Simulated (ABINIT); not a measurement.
# Li3OBr (Pm-3m): G0W0 in ABINIT against the wavefunction cutoff in GW, part 2 of 2

Wanted: the cheapest wavefunction cutoff in GW that holds the gap of Li3OBr (Pm-3m).

ABINIT 10.8.3; LDA and many-body steps on it, plane waves. Known limits of the many-body steps: not at the basis limit; no spin-orbit coupling; coarse k mesh.

So far. Step 2 (Screening, 2×2×2 mesh, 36 bands, screening to 106.1 eV): Local fields lower ε∞ by 11 %. On a Γ-centred mesh this coarse the value itself is usually too large, while a short band sum pulls it down. Step 5 (18 Ha): The gap on the mesh goes from 4.25 eV to 6.01 eV, a correction of +1.76 eV.

**6. Screening, 2×2×2 mesh, 36 bands, screening to 106.1 eV**

This step: RPA screening on LDA, plane waves, norm-conserving pseudopotentials.

run.abi reads:

```
acell 3*1.0 Angstrom
rprim 
  3.948643000000 0.000000000000 0.000000000000
  0.000000000000 3.948643000000 0.000000000000
  0.000000000000 0.000000000000 3.948643000000
ntypat 3
znucl 3 35 8
natom 5
typat 1 1 1 2 3
xred 
  0.500000000000 0.000000000000 0.000000000000
  0.000000000000 0.000000000000 0.500000000000
  0.000000000000 0.500000000000 0.000000000000
  0.500000000000 0.500000000000 0.500000000000
  0.000000000000 0.000000000000 0.000000000000
pp_dirpath "pseudos"
pseudos "Li.upf, Br.upf, O.upf"
ecut 36
ngkpt 2 2 2
nshiftk 1
shiftk 0 0 0
kptopt 1
chksymbreak 0
istwfk *1
occopt 1
irdwfk 1
optdriver 3
nband 36
ecuteps 3.9
inclvkb 2
awtr 1
symchi 1
ecutwfn 27
indata_prefix "in"
outdata_prefix "out"
tmpdata_prefix "tmp"
```

Run with:

```
$ OMP_NUM_THREADS=1 mpirun -n 4 abinit run.abi > log
```

What it wrote:

```text
.Version 10.8.3 of ABINIT. v10.8.2 released Aug 2026.

 Symmetries : space group Pm -3 m (#221); Bravais cP (primitive cubic)
[... echo of the input left out ...]
== DATASET  1 ==================================================================
-   mpi_nproc: 4, omp_nthreads: 1 (-1 if OMP is not activated)

--- !DatasetInfo
iteration_state: {dtset: 1, }
dimensions: {natom: 5, nkpt: 4, mband: 36, nsppol: 1, nspinor: 1, nspden: 1, mpw: 2801, }
cutoff_energies: {ecut:  27.0, pawecutdg:  -1.0, }
[...]
--------------------------------------------------------------------------------
[... chi0 elements left out ...]
 For q-point:  0.000010 0.000020 0.000030
  dielectric constant =   4.4711
  dielectric constant without local fields =   5.0109

  Average fulfillment of the sum rule on Im[epsilon] for q-point    1 :     35.42  [%]
[... wings left out ...]
  q-point number  2        q = ( 0.500000, 0.000000, 0.000000) [r.l.u.]
--------------------------------------------------------------------------------
[... chi0 elements left out ...]
  Average fulfillment of the sum rule on Im[epsilon] for q-point    2 :     48.63  [%]

 [... 2 further q-points ...]
```

Wall time 5.4 s (4 MPI ranks of Arm Neoverse N1, shared host); peak memory 0.33 GiB.

Numbers from this step:

```
ε∞ with local fields, on this mesh, along the program's q direction : 4.471
the same without local fields                                       : 5.011
plasma frequency                                                    : 22.20 eV
plane waves in the screening matrix                                 : 171
```

**7. 27 Ha**

This step: G0W0 on LDA, plane waves, norm-conserving pseudopotentials.

run.abi, as its differences from that of step 6:

```diff
@@ -26,8 +26,17 @@
 irdwfk 1
-optdriver 3
+optdriver 4
 nband 36
+gwcalctyp 0
+ecutsigx 27
+symsigma 1
+nkptgw 2
+kptgw 
+  0.5000000000 0.5000000000 0.0000000000
+  0.0000000000 0.0000000000 0.0000000000
+bdgw 
+  10 13
+  9 14
 ecuteps 3.9
-inclvkb 2
-awtr 1
-symchi 1
+irdscr 1
+ppmodel 1
 ecutwfn 27
```

What it wrote:

```text
.Version 10.8.3 of ABINIT. v10.8.2 released Aug 2026.

 Symmetries : space group Pm -3 m (#221); Bravais cP (primitive cubic)
[... echo of the input left out ...]
== DATASET  1 ==================================================================
-   mpi_nproc: 4, omp_nthreads: 1 (-1 if OMP is not activated)

--- !DatasetInfo
iteration_state: {dtset: 1, }
dimensions: {natom: 5, nkpt: 4, mband: 36, nsppol: 1, nspinor: 1, nspden: 1, mpw: 2801, }
cutoff_energies: {ecut:  27.0, pawecutdg:  -1.0, }
[...]
Band     E0 <VxcDFT>   SigX SigC(E0)      Z dSigC/dE  Sig(E)    E-E0       E
[...]
13   8.012  -8.679  -3.733  -3.194   0.838  -0.193  -7.211   1.468   9.480
       14   8.012  -8.679  -3.733  -3.194   0.838  -0.193  -7.211   1.468   9.480

== END DATASET(S) ==============================================================
================================================================================

 -outvars: echo values of variables after computation  --------
           etotal      0.0000000000E+00
            nband          36
             nkpt           4
          spgroup         221
 [... the other variables as echoed above ...]

 Calculation completed.
```

Wall time 4.9 s (4 MPI ranks); peak memory 0.33 GiB.

Numbers from this step:

```
G0W0 gap on the points computed              : 6.046 eV
starting gap on the mesh                     : 4.253 eV
k of the valence top                         : 0.5, 0.5, 0
k of the conduction bottom                   : 0.5, 0.5, 0
least direct G0W0 gap on the computed points : 6.046 eV
```

Against the run before, the gap moves by +0.035 eV.

**8. Screening, 2×2×2 mesh, 36 bands, screening to 106.1 eV**

This step: RPA screening on LDA, plane waves, norm-conserving pseudopotentials.

run.abi, as its differences from that of step 7:

```diff
@@ -26,18 +26,8 @@
 irdwfk 1
-optdriver 4
+optdriver 3
 nband 36
-gwcalctyp 0
-ecutsigx 27
-symsigma 1
-nkptgw 2
-kptgw 
-  0.5000000000 0.5000000000 0.0000000000
-  0.0000000000 0.0000000000 0.0000000000
-bdgw 
-  10 13
-  9 14
 ecuteps 3.9
-irdscr 1
-ppmodel 1
-ecutwfn 27
+inclvkb 2
+awtr 1
+symchi 1
 indata_prefix "in"
```

What it wrote:

```text
.Version 10.8.3 of ABINIT. v10.8.2 released Aug 2026.

 Symmetries : space group Pm -3 m (#221); Bravais cP (primitive cubic)
[... echo of the input left out ...]
== DATASET  1 ==================================================================
-   mpi_nproc: 4, omp_nthreads: 1 (-1 if OMP is not activated)

--- !DatasetInfo
iteration_state: {dtset: 1, }
dimensions: {natom: 5, nkpt: 4, mband: 36, nsppol: 1, nspinor: 1, nspden: 1, mpw: 4337, }
cutoff_energies: {ecut:  36.0, pawecutdg:  -1.0, }
[...]
--------------------------------------------------------------------------------
[... chi0 elements left out ...]
 For q-point:  0.000010 0.000020 0.000030
  dielectric constant =   4.4699
  dielectric constant without local fields =   5.0096

  Average fulfillment of the sum rule on Im[epsilon] for q-point    1 :     35.42  [%]
[... wings left out ...]
  q-point number  2        q = ( 0.500000, 0.000000, 0.000000) [r.l.u.]
--------------------------------------------------------------------------------
[... chi0 elements left out ...]
  Average fulfillment of the sum rule on Im[epsilon] for q-point    2 :     48.63  [%]

 [... 2 further q-points ...]
```

Run time: 6 s. Hardware: 4 MPI ranks; peak memory 0.24 GiB; 24 s of CPU time.

This step gave:

* ε∞ with local fields, on this mesh, along the program's q direction: 4.470
* the same without local fields: 5.010
* plasma frequency: 22.20 eV
* plane waves in the screening matrix: 171

**9. 36 Ha**

This step: G0W0 on LDA, plane waves, norm-conserving pseudopotentials.

run.abi, as its differences from that of step 8:

```diff
@@ -26,8 +26,17 @@
 irdwfk 1
-optdriver 3
+optdriver 4
 nband 36
+gwcalctyp 0
+ecutsigx 36
+symsigma 1
+nkptgw 2
+kptgw 
+  0.5000000000 0.5000000000 0.0000000000
+  0.0000000000 0.0000000000 0.0000000000
+bdgw 
+  10 13
+  9 14
 ecuteps 3.9
-inclvkb 2
-awtr 1
-symchi 1
+irdscr 1
+ppmodel 1
 indata_prefix "in"
```

What it wrote:

```text
.Version 10.8.3 of ABINIT. v10.8.2 released Aug 2026.

 Symmetries : space group Pm -3 m (#221); Bravais cP (primitive cubic)
[... echo of the input left out ...]
== DATASET  1 ==================================================================
-   mpi_nproc: 4, omp_nthreads: 1 (-1 if OMP is not activated)

--- !DatasetInfo
iteration_state: {dtset: 1, }
dimensions: {natom: 5, nkpt: 4, mband: 36, nsppol: 1, nspinor: 1, nspden: 1, mpw: 4337, }
cutoff_energies: {ecut:  36.0, pawecutdg:  -1.0, }
[...]
Band     E0 <VxcDFT>   SigX SigC(E0)      Z dSigC/dE  Sig(E)    E-E0       E
[...]
13   8.012  -8.680  -3.736  -3.194   0.838  -0.193  -7.212   1.468   9.480
       14   8.012  -8.680  -3.736  -3.194   0.838  -0.193  -7.212   1.468   9.480

== END DATASET(S) ==============================================================
================================================================================

 -outvars: echo values of variables after computation  --------
           etotal      0.0000000000E+00
            nband          36
             nkpt           4
          spgroup         221
 [... the other variables as echoed above ...]

 Calculation completed.
```

Wall time 5.6 s (4 MPI ranks); peak memory 0.23 GiB.

Numbers from this step:

```yaml
g0w0_gap_on_the_points_computed: 6.055 eV
starting_gap_on_the_mesh: 4.253 eV
k_of_the_valence_top: 0.5, 0.5, 0
k_of_the_conduction_bottom: 0.5, 0.5, 0
least_direct_g0w0_gap_on_the_computed_points: 6.055 eV
```

Against the run before, the gap moves by +0.009 eV.

**10. The runs together**

Times are wall times on 4 MPI ranks of Arm Neoverse N1, shared host, good to a factor of about two. A run's time includes the screening step that it read.

```
    run   mesh  bands  screening cutoff (eV)  DFT gap (eV)  gap on the mesh (eV)  direct (eV)  ε∞ used   time
10.8 Ha  2×2×2     36                  106.1         4.253                 5.949        5.949     4.56  7.9 s
  18 Ha  2×2×2     36                  106.1         4.253                 6.011        6.011     4.49  8.8 s
  27 Ha  2×2×2     36                  106.1         4.253                 6.046        6.046     4.47   10 s
  36 Ha  2×2×2     36                  106.1         4.253                 6.055        6.055     4.47   12 s
```

**11. What came out**

| Property | Result |
| --- | --- |
| 10.8 Ha | 5.949 eV |
| 18 Ha | 6.011 eV |
| 27 Ha | 6.046 eV |
| 36 Ha | 6.055 eV |
| known limits | not at the basis limit; no spin-orbit coupling; coarse k mesh |

What this shows: The setting moved: wavefunction cutoff in GW. From 10.8 Ha to 36 Ha the gap moves by +0.11 eV. It holds to 0.03 eV from 27 Ha on. Bands and screening cutoff are coupled, so a series along one setting does not show full convergence. The exchange cutoff follows the wavefunction cutoff here. Bands and cutoff are finite, so the gap is not at the basis limit. The miss can reach some tenths of an eV and take either sign; the mesh is an error of its own. In the G0W0 runs levels were corrected at 2 k points alone, so a gap called «on the mesh» is the least over those, and an edge elsewhere would be missed. The 2×2×2 mesh is coarse for this cell, which bears on the long-range parts of exchange and screening. The many-body steps are scalar-relativistic: spin-orbit coupling is not in them.

[Paths, hosts, dates, memory and timing lines, banners, echoed tables and standing remarks are left out of the program output.]

[Logs are printed without paths, hosts, clocks, repeated set-up lines and the standing remarks that a program may print on its own settings, such as how far it seeks lower states.]

[Runs of the session that timed out or met a known fault of the program may be left out.]

[Hosts, paths, dates, database ids (printed as entryN), source tags and the programs' standing remarks are cut or masked in the printed files.]

[G0W0 gaps are taken among the corrected bands and points alone; a level outside them can change the order at an edge.]

[Where the unnamed code stands beside ABINIT at settings called matched, ABINIT's density can come from a denser mesh and the files from another edition; pairs whose starting gaps differed by over 0.03 eV were left out, so agreement reads better than it is.]
